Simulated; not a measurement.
# Bands by layer and vacuum level of monolayer Ti2PTe2, part 3 of 4

How far below the vacuum do the levels of monolayer Ti2PTe2 lie, and where along the normal do they sit?

DFT, r2SCAN, plane-wave PAW, default files, scalar-relativistic (the session's first sound run).

So far, work function, upper face (eV): step 3 (relaxation) 5.03.

### Step 4. Layer-resolved bands, DOS and potential (continued)

The DOS has structure finer than the step of the table below, so its rows give means over 0.5 eV, whole bins alone (the curve runs from -14.9 to 2.62 eV). Peaks (eV: height): total -10.78: 5.67, -4.58: 5.66, -3.17: 7.07, 1.52: 9.66; Te 5p -4.58: 2.42, -3.17: 2.09, -1.88: 3.40, -1.38: 2.35; Ti 3d -3.17: 2.32, 1.52: 8.03; P 3p -4.47: 1.98, -3.17: 2.48, 2.02: 0.358; Te 5s -10.78: 4.29.

* holds the states left over by the projection beside any projected weight of its own. The DOS by E, zero at the Fermi level; means over each step; 7 of 8 lines; values in states/eV/cell:

```
E (eV)    total    Te 5p    Ti 3d     P 3p    Te 5s     P 3s    Ti 4s
 -14.0        0        0        0        0        0        0        0
 -13.5  0.00182   1.2e-5        0        0   5.5e-4   3.5e-4   9.0e-4
 -13.0    0.301  0.00347   2.3e-4   6.7e-4   0.0908   0.0617    0.143
 -12.5    0.768   0.0153  0.00326  0.00677    0.301    0.149    0.289
 -12.0     1.38   0.0422   0.0208   0.0189    0.717    0.225    0.345
 -11.5     2.36   0.0731    0.111   0.0246     1.14    0.694    0.293
 -11.0     5.04   0.0987    0.465   0.0228     2.71     1.54    0.165
 -10.5     2.14   0.0259    0.160  0.00934     1.78    0.135   0.0221
 -10.0  0.00381   3.2e-5   2.6e-4   1.8e-5  0.00344   1.9e-5   1.5e-5
  -9.5        0        0        0        0        0        0        0
  -9.0        0        0        0        0        0        0        0
  -8.5        0        0        0        0        0        0        0
  -8.0        0        0        0        0        0        0        0
  -7.5        0        0        0        0        0        0        0
  -7.0        0        0        0        0        0        0        0
  -6.5   9.6e-4   1.7e-4   1.6e-4   4.2e-4   1.6e-5        0   2.0e-4
  -6.0    0.424   0.0674   0.0694    0.193  0.00848  0.00165   0.0808
  -5.5     1.52    0.209    0.263    0.733   0.0485   0.0142    0.230
  -5.0     2.03    0.407    0.358    0.931   0.0744   0.0252    0.207
  -4.5     4.55     1.83    0.641     1.59    0.104   0.0264    0.263
  -4.0     2.29     1.01    0.484    0.653   0.0262   0.0180   0.0509
  -3.5     4.11     1.41     1.22     1.33   0.0271   0.0127   0.0312
  -3.0     3.98     1.52     1.22     1.11   0.0280   0.0118   0.0273
  -2.5     4.24     2.49     1.20    0.323   0.0704   0.0191   0.0395
  -2.0     4.83     3.10     1.13    0.312    0.127   0.0174   0.0542
  -1.5     3.68     2.17     1.13    0.196   0.0552   0.0147   0.0374
  -1.0     3.34     1.56     1.52    0.112   0.0286   0.0123   0.0201
  -0.5     2.16    0.733     1.23    0.101  0.00755  0.00441  0.00710
   0.0     1.98    0.371     1.44   0.0686  0.00560  0.00511  0.00790
   0.5     1.89    0.289     1.47   0.0618  0.00303  0.00231  0.00723
   1.0     3.69    0.410     3.09   0.0819  0.00803  0.00793   0.0118
   1.5     8.75    0.945     7.28    0.202   0.0542  0.00780   0.0873
   2.0     7.92     1.35     5.87    0.312   0.0631  0.00502    0.142
```

Sums over each group's atoms; a table of it gives point samples, which can step over narrow peaks. DOS of the group against E, zero at the Fermi level; 7 of 10 lines; values in states/eV:

```
E (eV)  layer 1: Te 5p  other layers: Te 5p  layer 2: Ti 3d  inner group: Ti 3d  layer 3: P 3p  layer 1: Te 5s  other layers: Te 5s
 -13.5               0                    0               0                   0              0          1.6e-5               1.6e-5
 -13.0         0.00147              0.00147          7.3e-5              7.3e-5         4.8e-4          0.0453               0.0453
 -12.5         0.00761              0.00761         0.00154             0.00154        0.00646           0.140                0.140
 -12.0          0.0223               0.0223          0.0106              0.0106         0.0202           0.368                0.368
 -11.5          0.0371               0.0371          0.0478              0.0478         0.0253           0.574                0.574
 -11.0          0.0531               0.0531           0.259               0.259         0.0223            1.28                 1.28
 -10.5          0.0109               0.0109          0.0692              0.0692        0.00861           0.813                0.813
 -10.0               0                    0               0                   0              0          1.9e-5               1.9e-5
  -9.5               0                    0               0                   0              0               0                    0
  -9.0               0                    0               0                   0              0               0                    0
  -8.5               0                    0               0                   0              0               0                    0
  -8.0               0                    0               0                   0              0               0                    0
  -7.5               0                    0               0                   0              0               0                    0
  -7.0               0                    0               0                   0              0               0                    0
  -6.5          3.2e-6               3.2e-6               0                   0         1.6e-5               0                    0
  -6.0          0.0281               0.0281          0.0281              0.0281          0.154         0.00328              0.00328
  -5.5           0.107                0.107           0.136               0.136          0.763          0.0252               0.0252
  -5.0           0.148                0.148           0.170               0.170          0.884          0.0354               0.0354
  -4.5            1.02                 1.02           0.350               0.350           1.77          0.0592               0.0592
  -4.0           0.550                0.550           0.236               0.236          0.559          0.0121               0.0121
  -3.5           0.709                0.709           0.580               0.580           1.24          0.0131               0.0131
  -3.0           0.757                0.757           0.550               0.550          0.956          0.0141               0.0141
  -2.5            1.25                 1.25           0.611               0.611          0.334          0.0333               0.0333
  -2.0            1.55                 1.55           0.556               0.556          0.307          0.0662               0.0662
  -1.5            1.09                 1.09           0.569               0.569          0.190          0.0262               0.0262
  -1.0           0.704                0.704           0.752               0.752         0.0924          0.0130               0.0130
  -0.5           0.354                0.354           0.618               0.618          0.103         0.00331              0.00331
   0.0           0.178                0.178           0.732               0.732         0.0664         0.00287              0.00287
   0.5           0.144                0.144           0.722               0.722         0.0644         0.00137              0.00137
   1.0           0.209                0.209            1.52                1.52         0.0855         0.00239              0.00239
   1.5           0.494                0.494            3.80                3.80          0.206          0.0279               0.0279
   2.0           0.654                0.654            2.92                2.92          0.335          0.0327               0.0327
   2.5           0.428                0.428            1.04                1.04          0.268          0.0115               0.0115
```

This run's widths, added to any smearing of the DOS itself: Gaussian 0.2 eV, Lorentzian 0.05 eV. Intensity against binding energy, zero at the Fermi level; values in % of the maximum within 13 eV:

```
binding energy (eV)  21.2 eV  40.8 eV  150 eV  1486.7 eV  5950 eV
               -1.0    0.367    0.418   0.354      0.161    0.104
               -0.5    0.747    0.941   0.795      0.290    0.182
                0.0     17.3     28.5    24.4       4.29     2.28
                0.5     40.5     55.2    46.3       13.7     8.25
                1.0     65.2     74.2    60.0       27.2     17.6
                1.5     74.4     64.1    49.8       38.1     25.7
                2.0     97.0     71.7    54.5       54.8     38.0
                2.5     84.2     70.3    55.5       44.1     29.7
                3.0     61.6     59.5    55.6       29.1     17.8
                3.5     62.0     60.9    59.3       28.9     17.2
                4.0     38.6     30.6    28.9       20.9     13.3
                4.5     69.7     48.9    52.8       42.3     26.9
                5.0     20.1     20.0    25.7       12.1     7.14
                5.5     14.3     15.0    20.0       8.80     5.00
                6.0     4.11     4.06    5.23       2.51     1.44
                6.5    0.357    0.339   0.387      0.240    0.160
                7.0    0.214    0.207   0.232      0.167    0.120
                7.5    0.155    0.158   0.180      0.148    0.115
                8.0    0.122    0.134   0.161      0.153    0.126
                8.5    0.103    0.128   0.165      0.181    0.158
                9.0   0.0944    0.140   0.200      0.250    0.228
                9.5    0.101    0.191   0.304      0.426    0.404
               10.0    0.168    0.422   0.744       1.15     1.14
               10.5     3.99     11.8    23.0       39.4     42.2
               11.0     13.7     38.8    65.9       92.6     82.5
               11.5        -     13.4    26.1       42.4     38.1
               12.0        -     6.02    13.3       24.4     23.0
               12.5        -     2.77    6.19       11.3    10.00
               13.0        -     1.13    2.48       4.47     3.84
               13.5        -    0.102   0.183      0.289    0.259
               14.0        -   0.0632   0.104      0.153    0.138
               14.5        -   0.0473  0.0740      0.104   0.0932
```

Maxima picked by a test of local sharpness, so broad peaks and shoulders can be missing; peaks within 0.45 eV of a curve's cut are left out. Valence peaks, by row:

```
photon energy (eV)  binding energy (eV)  height (% of the maximum within 13 eV)  main shell  its share (%)
              21.2                 4.55                                   71.33       Te 5p          68.37
              21.2                 3.95                                   39.26       Te 5p          65.16
              21.2                  3.2                                   92.96       Te 5p          48.17
              21.2                  2.2                                     100       Te 5p          73.65
              21.2                    2                                   97.01       Te 5p          75.94
              21.2                 1.35                                   78.67       Te 5p          65.82
              21.2                  0.9                                   67.54       Te 5p          53.51
              21.2                  0.4                                   41.02       Ti 3d          61.36
              40.8                   11                                   39.22       Ti 3d          50.19
              40.8                  4.5                                   49.84       Ti 3d             57
              40.8                  3.2                                     100       Ti 3d          79.87
              40.8                 2.25                                   79.04       Ti 3d          67.92
              40.8                  1.3                                   73.96       Ti 3d          76.97
              40.8                  0.9                                    78.1       Ti 3d          84.12
              40.8                 0.35                                   59.47       Ti 3d          91.65
               150                10.95                                   66.94       Te 5s          41.95
               150                  5.3                                   26.12       Ti 3d          47.05
               150                  4.5                                    53.8       Ti 3d          45.87
               150                 3.25                                     100       Ti 3d          69.38
               150                 2.25                                   61.01       Ti 3d          76.44
               150                  1.3                                   58.01       Ti 3d          85.24
               150                  0.9                                   63.57       Ti 3d          89.76
               150                 0.35                                   50.48       Ti 3d           93.8
              1487                10.85                                     100       Te 5s          76.36
              1487                 4.55                                   43.43       Te 5p          73.89
              1487                    4                                    21.1       Te 5p          81.11
              1487                  3.2                                   40.04       Te 5p          73.58
              1487                  2.2                                   55.02       Te 5p          88.07
              1487                 1.95                                   55.07       Te 5p          88.38
              1487                  1.4                                    38.9       Te 5p          88.91
              1487                  0.9                                   27.74       Te 5p          85.72
              5950                 10.8                                     100       Te 5s           90.2
              5950                 4.55                                   27.64       Te 5p          81.75
              5950                  3.2                                   22.68       Te 5p          91.48
              5950                  2.2                                   37.87       Te 5p          90.11
              5950                 1.95                                   38.17       Te 5p          89.81
              5950                  1.4                                   26.11       Te 5p          93.29
```

From the Fermi level. Planar mean, electrostatic potential against z:

```
z (Å)  planar mean, electrostatic potential (eV)
  0.0                                       5.03
  0.5                                       5.03
  1.0                                       5.03
  1.5                                       5.03
  2.0                                       5.03
  2.5                                       5.03
  3.0                                       5.03
  3.5                                       5.03
  4.0                                       5.03
  4.5                                       5.02
  5.0                                       4.99
  5.5                                       4.84
  6.0                                       4.18
  6.5                                       1.34
  7.0                                      -2.25
  7.5                                      0.727
  8.0                                      -3.16
  8.5                                      -3.62
  9.0                                      -6.80
  9.5                                      -8.02
 10.0                                      -7.24
 10.5                                      -9.81
 11.0                                      -8.53
 11.5                                      -7.31
 12.0                                      -8.00
 12.5                                      -5.04
 13.0                                      -3.97
 13.5                                     -0.854
 14.0                                     -0.394
 14.5                                      -1.70
 15.0                                       3.17
 15.5                                       4.59
 16.0                                       4.93
 16.5                                       5.01
 17.0                                       5.03
 17.5                                       5.03
 18.0                                       5.03
 18.5                                       5.03
 19.0                                       5.03
 19.5                                       5.03
 20.0                                       5.03
 20.5                                       5.03
 21.0                                       5.03
```

Measured cost: 16 s on 4 threads of Arm Neoverse V2, shared host (SCF, states at listed k-points, fields at the nuclei and DOS, r2SCAN, Ti2Te2P, 5 atoms, k-mesh 12×12×1, cutoff 500 eV).

(Part 3 of 4 ends here.)

[Logs are printed without paths, hosts, clocks, repeated set-up lines and the standing remarks that a program may print on its own settings, such as how far it seeks lower states.]

[Hosts, paths, dates, database ids (printed as entryN), source tags and the programs' standing remarks are cut or masked in the printed files.]

[Maps of the electrostatic potential energy from the program leave out the sawtooth potential of an applied field or a dipole correction, so their vacuum need not be flat; work functions include it.]
